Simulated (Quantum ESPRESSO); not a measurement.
## ZrO2: polar orthorhombic against tetragonal under pressure

Which form of ZrO2 has the lower enthalpy, and does pressure change the order? Both are relaxed at the same set pressures.

Calculated with Quantum ESPRESSO 7.5, PBEsol, GBRV 1.5 ultrasoft potentials, cutoff 680 eV, Fermi–Dirac smearing 0.02 eV, k-mesh 5×6×6, no spin polarisation, no spin-orbit coupling.

The runs at 30 GPa are left out: their cell edges leave the smooth trend of the others, as when the structure changes.

The tetragonal cell takes smearing 0.02 eV and a 8×8×6 mesh.

Near zero pressure the polar orthorhombic cell (Pca2_1, 12 atoms) is a = 5.2553 Å, b = 5.0494 Å, c = 5.0695 Å, α = 90.00°, β = 90.00°, γ = 90.00°; the tetragonal cell (P4_2/nmc, 6 atoms) is a = 3.5839 Å, b = 3.5839 Å, c = 5.1760 Å, α = 90.00°, β = 90.00°, γ = 90.00°.

| P (GPa) | V, polar orthorhombic (Å³) | V, tetragonal (Å³) | ΔE (meV) | ΔH = ΔE + PΔV (meV) |
| --- | --- | --- | --- | --- |
| −4 | 34.317 | 34.025 | 28.4 | 35.7 |
| 0 | 33.631 | 33.241 | 27.3 | 27.3 |
| 10 | 32.154 | 31.708 | 28.0 | 0.1 |
| 15 | 31.452 | 31.085 | 21.5 | −12.9 |
| 20 | 30.713 | 30.527 | 1.1 | −22.2 |

Values are for a formula unit, differences are tetragonal less polar orthorhombic, and 1 GPa Å³ = 6.2415 meV. **Question.** Give ΔH at 5 GPa, a row left out above, and the pressure at which the two forms cross, if they do.

Least squares with ΔH = h0 + h1 P + h2 P² gives h0 = 25.8 meV, h1 = −2.69 meV/GPa and h2 = 0.013 meV/GPa². Since dH/dP = V, the slope should equal ΔV: −0.390 Å³ × 6.2415 = −2.44 meV/GPa at 0 GPa. At 5 GPa the fit gives 12.6 meV. The run itself gives 14.2 meV, so the estimate misses by 1.6 meV; the fitted rows themselves lie up to 1.5 meV off the law.

ΔH passes through zero at 10.1 GPa, above which the tetragonal form is lower. This compares two forms alone, at zero temperature, without vibrations or barriers; other forms may lie lower. At this level the monoclinic form lies below both at 0 GPa.

Wall times in the study that this comes from, which may hold more runs than are used here (Quantum ESPRESSO's pw.x, PBEsol, ZrO2, cutoff 680.3 eV), on shared hosts:

| run | atoms | k-mesh | hardware | runs | wall time |
| --- | --- | --- | --- | --- | --- |
| cell relaxation | 12 | 5×6×6 | 4 MPI ranks of Arm Neoverse V2 | 1 | 3.6 min |
| cell relaxation and bands at fixed density | 12 | 5×6×6 | 4 MPI ranks of Arm Neoverse V2 | 3 | 4.2 to 23 min each |
| cell relaxation and bands at fixed density | 12 | 5×6×6 | 8 MPI ranks of Arm Neoverse V1 | 3 | 14 to 18 min each |
| cell relaxation | 6 | 8×8×6 | 8 MPI ranks of Arm Neoverse V1 | 1 | 32 s |
| cell relaxation, bands at fixed density and linear response | 6 | 8×8×6 | 8 MPI ranks of Arm Neoverse V1 | 6 | 3.3 to 4.9 min each |
| cell relaxation and bands at fixed density | 12 | 6×6×6 | 8 MPI ranks of Arm Neoverse V1 | 1 | 3.7 min |
